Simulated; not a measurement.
**V_Se in ZnSe (F-43m), charge −1**

Aim: the structure, spin and electronic states of V_Se in ZnSe (F-43m) with charge −1. The model is a cell of 54 host atoms with 1 Se taken out.

Main program and level: unnamed code; plane-wave PAW DFT, r2SCAN and PBEsol; relaxation and single points of a defect supercell at fixed charge in a uniform background.

### Step 1. The starting structure

The cell holds 53 atoms: 27 Zn and 26 Se. Cell: a = 12.017 Å, b = 12.017 Å, c = 12.017 Å, α = 60.0°, β = 60.0°, γ = 60.0°. It derives from ZnSe (space group F-43m). Nearest the centre at fractional (0.417, 0.417, 0.417): Zn44 at 2.45 Å, Zn28 at 2.45 Å, Zn32 at 2.45 Å, Zn27 at 2.45 Å, Se33 at 4.01 Å, Se45 at 4.01 Å, Se29 at 4.01 Å, Se16 at 4.01 Å. The cell carries charge −1.

Screening for the image-charge correction: ε∞ = 7.48, ε0 = 10.54, computed on the host (DFPT, PBEsol, on the r2SCAN cell), and a cell off the functional's own equilibrium shifts the ionic part.

The cell's shortest repeat is 12.0 Å.

Spin is on, and the cell's moment is fixed at 1 μB.

### Step 2. Relaxing the atoms, r2SCAN

Each atom starts 0.05 Å or so off its site in a random direction: a symmetric start keeps its symmetry, and would miss off-centre moves and Jahn–Teller distortions. Forces are taken at one point at (¼, ¼, ¼). The cell holds 1 electron more than the neutral one, with a uniform background that keeps it neutral on the whole. The electron count is odd, so at least one spin is unpaired; this run locks the moment at 1 μB.

File qm1_M1.relax/input.yaml:

```yaml
crystal:
  lattice:
    - [0.0, 8.4973275, 8.4973275]
    - [8.4973275, 0.0, 8.4973275]
    - [8.4973275, 8.4973275, 0.0]
  atoms:
    - { symbol: Zn, position: [0.0, 0.0, 0.0] }
    - { symbol: Se, position: [0.08333333, 0.08333333, 0.08333333] }
    - { symbol: Zn, position: [0.0, 0.0, 0.33333333] }
    - { symbol: Se, position: [0.08333333, 0.08333333, 0.41666667] }
    - { symbol: Zn, position: [0.0, 0.0, 0.66666667] }
    - { symbol: Se, position: [0.08333333, 0.08333333, 0.75] }
    - { symbol: Zn, position: [0.0, 0.33333333, 0.0] }
    - { symbol: Se, position: [0.08333333, 0.41666667, 0.08333333] }
    - { symbol: Zn, position: [0.0, 0.33333333, 0.33333333] }
    - { symbol: Se, position: [0.08333333, 0.41666667, 0.41666667] }
    - { symbol: Zn, position: [0.0, 0.33333333, 0.66666667] }
    - { symbol: Se, position: [0.08333333, 0.41666667, 0.75] }
    - { symbol: Zn, position: [0.0, 0.66666667, 0.0] }
    - { symbol: Se, position: [0.08333333, 0.75, 0.08333333] }
    - { symbol: Zn, position: [0.0, 0.66666667, 0.33333333] }
    - { symbol: Se, position: [0.08333333, 0.75, 0.41666667] }
    - { symbol: Zn, position: [0.0, 0.66666667, 0.66666667] }
    - { symbol: Se, position: [0.08333333, 0.75, 0.75] }
    - { symbol: Zn, position: [0.33333333, 0.0, 0.0] }
    - { symbol: Se, position: [0.41666667, 0.08333333, 0.08333333] }
    - { symbol: Zn, position: [0.33333333, 0.0, 0.33333333] }
    - { symbol: Se, position: [0.41666667, 0.08333333, 0.41666667] }
    - { symbol: Zn, position: [0.33333333, 0.0, 0.66666667] }
    - { symbol: Se, position: [0.41666667, 0.08333333, 0.75] }
    - { symbol: Zn, position: [0.33333333, 0.33333333, 0.0] }
    - { symbol: Se, position: [0.41666667, 0.41666667, 0.08333333] }
    - { symbol: Zn, position: [0.33333333, 0.33333333, 0.33333333] }
    - { symbol: Zn, position: [0.33333333, 0.33333333, 0.66666667] }
    - { symbol: Se, position: [0.41666667, 0.41666667, 0.75] }
    - { symbol: Zn, position: [0.33333333, 0.66666667, 0.0] }
    - { symbol: Se, position: [0.41666667, 0.75, 0.08333333] }
    - { symbol: Zn, position: [0.33333333, 0.66666667, 0.33333333] }
    - { symbol: Se, position: [0.41666667, 0.75, 0.41666667] }
    - { symbol: Zn, position: [0.33333333, 0.66666667, 0.66666667] }
    - { symbol: Se, position: [0.41666667, 0.75, 0.75] }
    - { symbol: Zn, position: [0.66666667, 0.0, 0.0] }
    - { symbol: Se, position: [0.75, 0.08333333, 0.08333333] }
    - { symbol: Zn, position: [0.66666667, 0.0, 0.33333333] }
    - { symbol: Se, position: [0.75, 0.08333333, 0.41666667] }
    - { symbol: Zn, position: [0.66666667, 0.0, 0.66666667] }
    - { symbol: Se, position: [0.75, 0.08333333, 0.75] }
    - { symbol: Zn, position: [0.66666667, 0.33333333, 0.0] }
    - { symbol: Se, position: [0.75, 0.41666667, 0.08333333] }
    - { symbol: Zn, position: [0.66666667, 0.33333333, 0.33333333] }
    - { symbol: Se, position: [0.75, 0.41666667, 0.41666667] }
    - { symbol: Zn, position: [0.66666667, 0.33333333, 0.66666667] }
    - { symbol: Se, position: [0.75, 0.41666667, 0.75] }
    - { symbol: Zn, position: [0.66666667, 0.66666667, 0.0] }
    - { symbol: Se, position: [0.75, 0.75, 0.08333333] }
    - { symbol: Zn, position: [0.66666667, 0.66666667, 0.33333333] }
    - { symbol: Se, position: [0.75, 0.75, 0.41666667] }
    - { symbol: Zn, position: [0.66666667, 0.66666667, 0.66666667] }
    - { symbol: Se, position: [0.75, 0.75, 0.75] }
  host:
    repeats: [3, 3, 3]
    atoms:
      - { symbol: Zn, position: [0.0, 0.0, 0.0] }
      - { symbol: Se, position: [0.25, 0.25, 0.25] }
total_charge: -1
basis:
  ecutwfc: 500
  xc_grid: 2
hamiltonian:
  xc: r2scan
  pseudopotentials: { kind: paw, paw: { folder: soft_1 } }
kpoints:
  mp_grid: { grid: [1, 1, 1], shift: [0.25, 0.25, 0.25] }
magnetization:
  spin_polarized: true
  initial_magnetization: 1
  spin_locking: { lock_magnetization: hard }
scf:
  occupations: { method: fixed }
  max_iter: 100
output:
  forces: true
  charged_corrections:
    epsilon: 7.48
    static_epsilon: 10.54
    defect_position: [0.416667, 0.416667, 0.416667]
relax:
  f_tol: 0.02
  max_steps: 80
  random_displacement: { amplitude: 0.05, seed: 5556 }
checkpoint:
  write: "../qm1_M1.relax.run"
  compress: false
  write_wavefunctions: true
  write_every: 100000
```

The run is started by

```sh
$ dft run input.yaml --threads 6 --pin off --max-ram 37683MiB --backend cuda --events-out ev --progress --plain --runs-dir out
```

Numbers of over 12 decimals in the logs are rounded to 6 here.

What it wrote:

```text
[... repeated set-up lines and file paths are left out, and long positions are rounded to six places ...]
Warning: This run holds its total moment fixed (magnetization.spin_locking.lock_magnetization: hard) and mixes its density by anderson or broyden (scf.mixing.algorithm, typed or taken by auto). [...]
Engine: dft, x86_64-unknown-linux-gnu
Pseudopotentials: kind: paw
Pseudopotential: Zn, paw, valence charge 12, recommended cutoff 500 eV (meta_gga), soft_1/Zn.paw
Pseudopotential: Se, paw, valence charge 16, recommended cutoff 500 eV (meta_gga), soft_1/Se.paw
Functional definition: r2SCAN
  parameter k0 = 0.174
  parameter k1 = 0.065
  parameter a1 = 4.9479
  exchange = r2scan_x(k0 = k0, k1 = k1, a1 = a1)
  correlation = r2scan_c
device memory: the entry about to start is reckoned to put 10.1 GiB on a device that reports 67.9 GiB free
GPU FFT provider: cuFFT
GPU libraries: cuBLAS 13.8.2, cuFFT 12.4.0, cuSOLVER 12.3.4
Crystal: 53 atoms, lattice volume = 1227.092 Å³
Basis set: ecut = 500 eV, 30923 PW (Γ), exchange–correlation on 180×180×180 points (8 copies of the dense FFT grid, shifted against one another)
Bands: 446, of which v1, the nominal top of the filled ones, is band 371 counted from 1 (370 counted from 0)
Symmetry: 1 space group operations
k-points: 1
Non-local potential: Zn, projectors of the file, l = 0: 2, l = 1: 2, l = 2: 3, l = 3: 1
Non-local potential: Se, projectors of the file, l = 0: 2, l = 1: 2, l = 2: 3, l = 3: 1
PAW form: soft (Blöchl's): semilocal exchange-correlation on the pseudo side does not see the compensation charge
PAW frozen core: Zn, regenerated for the run's functional (the file was generated under x = pbe(κ = 0.804, μ = 0.219515), c = pbe(β = 0.066725))
PAW frozen core: Se, regenerated for the run's functional (the file was generated under x = pbe(κ = 0.804, μ = 0.219515), c = pbe(β = 0.066725))
PAW one-centre angular grid: Zn, 590 points (default); XC on 160 Gauss nodes
PAW one-centre angular grid: Se, 590 points (default); XC on 160 Gauss nodes
Initial density: superposition of atomic densities (chi_scale 0.1, normalization cell, long waves kept (reshape's long-wave potential 0.19 eV rms))
Starting moments: Σ|m| = 1 μB on 53 of 53 sites
Initial wavefunctions: pseudopotential atomic-orbital guess
GPU buffer pool allocated for 729000 grid points (all kernels)
GPU transforms: local potential and band sums: pruned to the plane-wave sphere, on 90×90×90
Functional: x = r2scan, c = r2scan; τ floored in thin density (d = 2e-4 eV/Å³)
SCF iter   1: F=—  HF=-232262.886894 eV  |F-HF|=—  |Δ(HF+E_count)|=         —  Δρ=3.46e-2 (↑3.35e-2 ↓3.46e-2)  dr2=3.50e1  dr2_τ=3.89e-2  dr2_m=4.90e-2  M=1.000 μB ∫|m|=1.012 μB  β_m=1.20  ethr=3.10e-3  ⟨swp⟩=5.0  Hψ=2980  notcnv=0  defer=142
preconditioner: auto → Resta (q_TF=auto, 2.508 Å⁻¹)  ε∞=4.4  [insulator: Δε(μ)=0.376 eV  Ē_g=12.642 eV  n_scr=330 (ndim 8)  ℏωp=23.2 eV  f_vac=0.067  ε∞_Penn≈4.4]
spin=Collinear: Resta preconditioning applied to the charge; magnetization (m = ρ↑ − ρ↓) channel mixes plain (no charge-response kernel on spin).
SCF iter   2: F=—  HF=-232256.910707 eV  |F-HF|=—  |Δ(HF+E_count)|=    5.98e0  Δρ=1.83e-2 (↑1.83e-2 ↓1.83e-2)  dr2=1.12e1  dr2_τ=1.37e-2  dr2_m=2.59e-3  M=1.000 μB ∫|m|=1.083 μB  β_m=1.20  ethr=3.10e-3  ⟨swp⟩=2.0  Hψ=1428  notcnv=0  defer=142  κ⁻¹=1.0e0(r=1)
SCF iter   3: F=—  HF=-232254.868241 eV  |F-HF|=—  |Δ(HF+E_count)|=    2.04e0  Δρ=6.51e-3 (↑6.51e-3 ↓6.27e-3)  dr2=1.34e0  dr2_τ=2.98e-3  dr2_m=7.22e-3  M=1.000 μB ∫|m|=1.141 μB  β_m=1.20  ethr=1.51e-3  ⟨swp⟩=3.0  Hψ=1197  notcnv=0  defer=142  κ⁻¹=2.2e-2(r=2)
SCF iter   4: F=—  HF=-232254.739591 eV  |F-HF|=—  |Δ(HF+E_count)|=   1.29e-1  Δρ=3.01e-3 (↑2.78e-3 ↓3.01e-3)  dr2=3.83e-1  dr2_τ=5.13e-4  dr2_m=2.26e-3  M=1.000 μB ∫|m|=1.145 μB  β_m=1.20  ethr=1.81e-4  ⟨swp⟩=3.0  Hψ=1430  notcnv=0  defer=146  κ⁻¹=5.4e-3(r=3)
SCF iter   5: F=—  HF=-232254.860872 eV  |F-HF|=—  |Δ(HF+E_count)|=   1.21e-1  Δρ=1.61e-3 (↑1.61e-3 ↓1.25e-3)  dr2=9.56e-2  dr2_τ=1.81e-4  dr2_m=2.14e-3  M=1.000 μB ∫|m|=1.112 μB  β_m=1.20  ethr=5.17e-5  ⟨swp⟩=3.5  Hψ=1188  notcnv=0  defer=147  κ⁻¹=3.7e-3(r=4)
SCF iter   6: F=—  HF=-232254.896322 eV  |F-HF|=—  |Δ(HF+E_count)|=   3.54e-2  Δρ=8.78e-4 (↑7.91e-4 ↓8.78e-4)  dr2=2.90e-2  dr2_τ=5.82e-5  dr2_m=3.96e-4  M=1.000 μB ∫|m|=1.106 μB  β_m=1.20  ethr=1.29e-5  ⟨swp⟩=3.5  Hψ=1447  notcnv=0  defer=147  κ⁻¹=3.0e-4(r=5)
SCF iter   7: F=—  HF=-232254.891149 eV  |F-HF|=—  |Δ(HF+E_count)|=   5.17e-3  Δρ=4.44e-4 (↑4.44e-4 ↓4.15e-4)  dr2=9.26e-3  dr2_τ=2.21e-5  dr2_m=7.65e-5  M=1.000 μB ∫|m|=1.102 μB  β_m=1.20  ethr=3.92e-6  ⟨swp⟩=3.0  Hψ=1067  notcnv=0  defer=147  κ⁻¹=1.3e-4(r=6)
SCF iter   8: F=—  HF=-232254.888196 eV  |F-HF|=—  |Δ(HF+E_count)|=   2.95e-3  Δρ=1.84e-4 (↑1.78e-4 ↓1.84e-4)  dr2=1.35e-3  dr2_τ=3.06e-6  dr2_m=2.02e-5  M=1.000 μB ∫|m|=1.108 μB  β_m=1.20  ethr=1.25e-6  ⟨swp⟩=3.0  Hψ=1351  notcnv=0  defer=147  κ⁻¹=2.1e-5(r=7)
SCF iter   9: F=—  HF=-232254.889378 eV  |F-HF|=—  |Δ(HF+E_count)|=   1.18e-3  Δρ=1.68e-4 (↑1.68e-4 ↓1.42e-4)  dr2=8.36e-4  dr2_τ=1.45e-6  dr2_m=1.48e-5  M=1.000 μB ∫|m|=1.108 μB  β_m=1.20  ethr=1.83e-7  ⟨swp⟩=2.0  Hψ=1229  notcnv=0  defer=147  κ⁻¹=1.0e-5(r=8)
SCF iter  10: F=—  HF=-232254.889984 eV  |F-HF|=—  |Δ(HF+E_count)|=   6.07e-4  Δρ=8.34e-5 (↑8.34e-5 ↓7.93e-5)  dr2=2.56e-4  dr2_τ=4.48e-7  dr2_m=1.95e-6  M=1.000 μB ∫|m|=1.106 μB  β_m=1.20  ethr=1.13e-7  ⟨swp⟩=3.0  Hψ=1186  notcnv=0  defer=147  κ⁻¹=6.0e-6(r=8)
SCF iter  11: F=—  HF=-232254.889920 eV  |F-HF|=—  |Δ(HF+E_count)|=   6.45e-5  Δρ=4.50e-5 (↑4.46e-5 ↓4.50e-5)  dr2=8.70e-5  dr2_τ=1.35e-7  dr2_m=2.94e-7  M=1.000 μB ∫|m|=1.106 μB  β_m=1.20  ethr=3.45e-8  ⟨swp⟩=2.0  Hψ=909  notcnv=0  defer=147  κ⁻¹=2.6e-5(r=8)
SCF iter  12: F=—  HF=-232254.889845 eV  |F-HF|=—  |Δ(HF+E_count)|=   7.49e-5  Δρ=2.16e-5 (↑2.16e-5 ↓1.98e-5)  dr2=1.69e-5  dr2_τ=4.78e-8  dr2_m=2.49e-7  M=1.000 μB ∫|m|=1.106 μB  β_m=1.20  ethr=1.17e-8  ⟨swp⟩=2.0  Hψ=1179  notcnv=0  defer=147  κ⁻¹=9.9e-6(r=8)
SCF iter  13: F=—  HF=-232254.889846 eV  |F-HF|=—  |Δ(HF+E_count)|=   8.25e-7  Δρ=1.68e-5 (↑1.68e-5 ↓1.48e-5)  dr2=5.15e-6  dr2_τ=1.24e-8  dr2_m=1.07e-7  M=1.000 μB ∫|m|=1.106 μB  β_m=1.20  ethr=1.35e-9  ⟨swp⟩=4.0  Hψ=2811  notcnv=0  κ⁻¹=1.2e-5(r=8)
SCF iter  14: F=-232254.889846 eV  HF=-232254.889846 eV  |F-HF|=4.67e-7  |Δ(HF+E_count)|=   5.74e-8  Δρ=8.41e-6 (↑7.89e-6 ↓8.41e-6)  dr2=1.67e-6  dr2_τ=2.87e-9  dr2_m=1.17e-8  M=1.000 μB ∫|m|=1.106 μB  ethr=6.95e-10  ⟨swp⟩=3.5  Hψ=2228  notcnv=0
SCF 1 converged in 14 iterations: F = -232254.889846 eV  dr2 = 1.67e-6
[...]
SCF iter   4: F=—  HF=-232256.146830 eV  |F-HF|=—  |Δ(HF+E_count)|=   1.35e-3  Δρ=4.62e-5 (↑4.28e-5 ↓4.62e-5)  dr2=6.13e-5  dr2_τ=1.73e-7  dr2_m=1.26e-6  M=1.000 μB ∫|m|=1.170 μB  β_m=1.20  ethr=9.94e-8  ⟨swp⟩=2.0  Hψ=1492  notcnv=0  defer=145  κ⁻¹=2.3e-3(r=3)
SCF iter   5: F=—  HF=-232256.148726 eV  |F-HF|=—  |Δ(HF+E_count)|=   1.90e-3  Δρ=2.66e-5 (↑2.65e-5 ↓2.66e-5)  dr2=2.73e-5  dr2_τ=5.85e-8  dr2_m=3.08e-7  M=1.000 μB ∫|m|=1.170 μB  β_m=1.20  ethr=8.27e-9  ⟨swp⟩=2.0  Hψ=1065  notcnv=0  defer=142  κ⁻¹=1.5e-3(r=4)
SCF iter   6: F=—  HF=-232256.148739 eV  |F-HF|=—  |Δ(HF+E_count)|=   1.30e-5  Δρ=1.06e-5 (↑1.06e-5 ↓7.91e-6)  dr2=4.32e-6  dr2_τ=1.61e-8  dr2_m=1.25e-7  M=1.000 μB ∫|m|=1.170 μB  β_m=1.20  ethr=3.68e-9  ⟨swp⟩=2.0  Hψ=1223  notcnv=0  defer=142  κ⁻¹=2.7e-4(r=5)
SCF iter   7: F=—  HF=-232256.148741 eV  |F-HF|=—  |Δ(HF+E_count)|=   1.85e-6  Δρ=4.58e-6 (↑4.58e-6 ↓3.64e-6)  dr2=1.01e-6  dr2_τ=2.23e-9  dr2_m=2.14e-8  M=1.000 μB ∫|m|=1.170 μB  β_m=1.20  ethr=5.83e-10  ⟨swp⟩=2.5  Hψ=1232  notcnv=0  defer=142  κ⁻¹=4.3e-5(r=6)
SCF iter   8: F=—  HF=-232256.148741 eV  |F-HF|=—  |Δ(HF+E_count)|=   5.61e-7  Δρ=2.91e-6 (↑2.53e-6 ↓2.91e-6)  dr2=3.46e-7  dr2_τ=7.36e-10  dr2_m=3.73e-9  M=1.000 μB ∫|m|=1.170 μB  β_m=1.20  ethr=1.36e-10  ⟨swp⟩=2.5  Hψ=1345  notcnv=0  defer=142  κ⁻¹=1.3e-5(r=7)
SCF iter   9: F=—  HF=-232256.148742 eV  |F-HF|=—  |Δ(HF+E_count)|=   3.20e-7  Δρ=1.34e-6 (↑1.29e-6 ↓1.34e-6)  dr2=4.96e-8  dr2_τ=1.56e-10  dr2_m=8.18e-10  M=1.000 μB ∫|m|=1.170 μB  β_m=1.20  ethr=1.35e-11  ⟨swp⟩=2.0  Hψ=3094  notcnv=0  κ⁻¹=2.1e-6(r=8)
SCF iter  10: F=-232256.148742 eV  HF=-232256.148742 eV  |F-HF|=2.24e-9  |Δ(HF+E_count)|=   2.50e-8  Δρ=7.85e-7 (↑7.85e-7 ↓7.50e-7)  dr2=1.85e-8  dr2_τ=4.54e-11  dr2_m=7.55e-11  M=1.000 μB ∫|m|=1.170 μB  ethr=6.70e-12  ⟨swp⟩=3.5  Hψ=2361  notcnv=0
SCF 17 converged in 10 iterations: F = -232256.148742 eV  dr2 = 1.85e-8
relax step  17: F+E_penalty+E_count = -232256.14874180 eV  Δ(F+E_penalty+E_count) = -9.880e-4 eV  max|allowed force component| = 1.230e-2 eV/Å  Δτ_max = 0.0226 Å  (10 SCF iters, accepted)
NSCF: frozen V_eff on 1 k-points
the band table was solved once a step of the walk had ended and its energy, with any forces and stress, was formed, with the checks that follow a solve (3938 applications of the Hamiltonian). They found nothing against the state; [...]
iter 1 solved again at ethr=2.52e-12 eV; its pass at ethr=3.10e-3 eV (dr2=1.87e-8 eV) is discarded
SCF iter   1: F=—  HF=-232256.148742 eV  |F-HF|=—  |Δ(HF+E_count)|=         —  Δρ=7.85e-7 (↑7.85e-7 ↓7.49e-7)  dr2=1.85e-8  dr2_τ=4.52e-11  dr2_m=7.57e-11  M=1.000 μB ∫|m|=1.170 μB  β_m=1.20  ethr=2.52e-12  ⟨swp⟩=2.0  Hψ=2955  notcnv=0
SCF iter   2: F=-232256.148742 eV  HF=-232256.148742 eV  |F-HF|=2.71e-9  |Δ(HF+E_count)|=   1.72e-9  Δρ=5.58e-7 (↑5.57e-7 ↓5.58e-7)  dr2=1.12e-8  dr2_τ=2.41e-11  dr2_m=2.79e-12  M=1.000 μB ∫|m|=1.170 μB  ethr=2.49e-12  ⟨swp⟩=2.5  Hψ=1642  notcnv=0
SCF 18 converged in 2 iterations: F = -232256.148742 eV  dr2 = 1.12e-8
NSCF: frozen V_eff on 1 k-points
the band table was solved once a step of the walk had ended and its energy, with any forces and stress, was formed, with the checks that follow a solve (3128 applications of the Hamiltonian). They found nothing against the state; [...]
SCF converged after 2 iterations
Stability not checked: this state was not tested for a lower state beside it, because the mixer in use, unlike msr1, does not test its closes by its own steps (another_mixer; see scf.mixing.algorithm and scf.lower_state_search)
Magnetization: 1.0000 μB (371.0000 up, 370.0000 down)
Absolute magnetization: 1.1891 μB (∫|ρ↑−ρ↓|, with the PAW one-centre terms)
Spin contamination: 0.0085 ħ² per cell (⟨S²⟩ above its minimum at these occupations)
Per-site moments (μB) at R_I (Å): [(0.000117698, 1.010458), (-0.000100836, 1.010458), (0.00280069, 1.010940), [... 50 left out ...]
Free energy (F): -232256.148742 eV
Harris-Foulkes:  -232256.148742 eV  (|F-HF|=2.71e-9)
Internal energy: -232256.148742 eV  (E = F + TS)
E sigma→0 (E₀):  -232256.148742 eV
Fermi energy:    7.248208 (↑ 7.248208, ↓ 5.923131) eV
--- Per-component energies (eV) ---
  E_band       = -10672.813165
  E_kinetic    = 6832.486953
  E_local      = -128724.336005  (includes V_loc(G=0)·N_el)
  E_nonlocal   = 13119.700911
  E_hartree    = 59403.911824
  E_xc         = -3985.856963
  E_vxc        = -3907.406980  (∫ρ·V_xc dr)
  E_paw        = -107434.002456  (= ΣΔE_a)
  E_vpaw       = -16996.061821  (= ΣTr[D̂ρ^β])
  E_aug_tail   = 0.001841  (compensation charges beyond the density's cutoff)
  E_vtau       = 194.977838  (kinetic-family band-sum trace: ∫τ·v_τ [+ j·A + Jᵃ·Aᵃ] dr)
  E_ewald      = -71417.240432
  E_core_change = -50.814415  (= ΣΔE_core)
  E_smearing   = -0.000000  (= −TS)
  E_closure    = -0.000000  (closes the sum)
  E_deformation_potential = -11.992096  (in the stress; not in F)
  Σ components = -232256.148742   (vs F -232256.148742, Δ=0.00e0)
--- Forces (eV/Å), atoms counted from 1 ---
  atom   1  Zn    -0.00060939    -0.00204253     0.00010104
  atom   2  Se     0.00185701    -0.00507935     0.00499397
  [... 9 atoms left out ...]
  atom  12  Se     0.00236112     0.00199204    -0.00397953
  [... 13 atoms left out ...]
  atom  26  Se    -0.00481147     0.00119347    -0.00168381
  atom  27  Zn    -0.00188180    -0.00170627    -0.00417517
  atom  28  Zn    -0.00231100    -0.00151154     0.00796383
  atom  29  Se     0.00006891     0.00326721     0.00427633
  [... 1 atom left out ...]
  atom  31  Se    -0.00581994    -0.00061868     0.00249662
  atom  32  Zn     0.00288072     0.00501393     0.00106504
  atom  33  Se    -0.00451879     0.01229035    -0.00088987
  [... 10 atoms left out ...]
  atom  44  Zn     0.00097004    -0.00172844     0.00395340
  atom  45  Se     0.00277495     0.00106964    -0.00235216
  [... 8 atoms left out ...]
  max |Σ_I F_I| component: 2.38e-4 eV/Å
--- Charged-cell corrections in eV (Makov–Payne, q = -1.000 e, ε = 10.540) ---
  F (periodic)     = -232256.148742  (uncorrected; the corrections below are reported, never added to it)
  E_corr1          = +0.184287  (monopole, q²α_M/2εL)
  F Makov-Payne    = -232255.964455  (F + E_corr1; no measured alignment; for a localised charge, not one spread in a band: unchecked)
  no potential alignment in this run, which stands beside a crystal: run the host's input off dft write-host-input, and read the two finished runs by dft place-levels (neither reads a slab, a wire or a sheet, whose cell leaves a vacuum)
--- Band table (eV) ---
  k-point 0 ↑: bands = ["-41.5736", "-41.5678", "-41.5674", "-41.5616", [... 438 left out ...] "14.0748", "14.1118", "14.1478", "14.1811"]
  k-point 0 ↓: bands = ["-41.5658", "-41.5604", "-41.5601", "-41.5567", [... 438 left out ...] "14.0940", "14.1187", "14.1612", "14.1924"]
--- Relaxed structure (17 steps of the walk, 17 accepted, 0 SCFs on fresh bases) ---
  F+E_penalty+E_count = -232256.14874180 eV   max|allowed force component| = 1.230e-2 eV/Å
  atoms:
    - { symbol: Zn, position: [2.4881232507435432e-5, 0.000518, -0.000941] }
    - { symbol: Se, position: [0.083422, 0.083287, 0.082548] }
    [... 9 atoms left out ...]
    - { symbol: Se, position: [0.104895, 0.410961, 0.740743] }
    [... 13 atoms left out ...]
    - { symbol: Se, position: [0.416831, 0.420918, 0.076858] }
    - { symbol: Zn, position: [0.329241, 0.376566, 0.327957] }
    - { symbol: Zn, position: [0.380203, 0.339274, 0.617411] }
    - { symbol: Se, position: [0.420471, 0.418274, 0.746449] }
    [... 1 atom left out ...]
    - { symbol: Se, position: [0.416575, 0.743733, 0.086682] }
    - { symbol: Zn, position: [0.338175, 0.590474, 0.336581] }
    - { symbol: Se, position: [0.409041, 0.743409, 0.408060] }
    [... 10 atoms left out ...]
    - { symbol: Zn, position: [0.614241, 0.340027, 0.382219] }
    - { symbol: Se, position: [0.746946, 0.418203, 0.419279] }
    [... 8 atoms left out ...]
```

Run time: 44 s. Hardware: 1 × NVIDIA H100 80GB HBM3 with 6 threads of AMD EPYC 7R13 (Zen 3), shared host; peak memory 3.3 GiB.

The steps of the relaxation:

```csv
step,energy less that of the first step (eV),largest force component (eV/Å)
1,0.0000,0.7321
2,-0.6702,0.4250
3,-0.9892,0.2582
4,-1.0916,0.1256
5,-1.1196,0.0584
6,-1.1279,0.0335
7,-1.1291,0.0172
8,-1.1298,0.0180
9,-1.1346,0.0788
10,-1.1437,0.2074
11,-1.1742,0.2221
12,-1.2194,0.1512
13,-1.2411,0.1526
14,-1.2557,0.0443
15,-1.2578,0.0227
16,-1.2579,0.0321
17,-1.2589,0.0123
```

The atoms that moved most (Å, from the sites as typed, ahead of the random displacement, the mean shift of all atoms taken out):

```csv
atom,dx,dy,dz,length
Zn32,-0.617,0.073,-0.611,0.871
Zn44,0.475,-0.026,-0.394,0.618
Zn28,-0.365,-0.016,0.444,0.575
Zn27,0.325,-0.076,0.328,0.468
Se33,-0.126,-0.134,-0.126,0.223
Se22,0.129,-0.118,0.129,0.217
Se12,-0.124,0.109,0.130,0.210
Se43,0.128,0.111,-0.122,0.208
```

The largest force component ends at 0.0123 eV/Å, within the tolerance of 0.02 eV/Å. The energy fell by 1.26 eV, counted from the randomly displaced start.

The atoms nearest to the centre after the run:

| atom | distance (Å) |
| --- | --- |
| Zn32 | 1.762 |
| Zn44 | 1.967 |
| Zn28 | 1.996 |
| Zn27 | 2.148 |
| Se12 | 3.822 |
| Se22 | 3.824 |
| Se33 | 3.831 |
| Se43 | 3.836 |

(Continued in part 2 of 2.)

[Logs are printed without paths, hosts, clocks, repeated set-up lines and the standing remarks that a program may print on its own settings, such as how far it seeks lower states.]

[Hosts, paths, dates, database ids (printed as entryN), source tags and the programs' standing remarks are cut or masked in the printed files.]

[A defect's name tells the site on which it was built; relaxed atoms can leave that site.]

[For some hosts the program warned that the k-mesh of the response run may be too coarse for force constants and the static dielectric constant; such warnings are not shown here.]
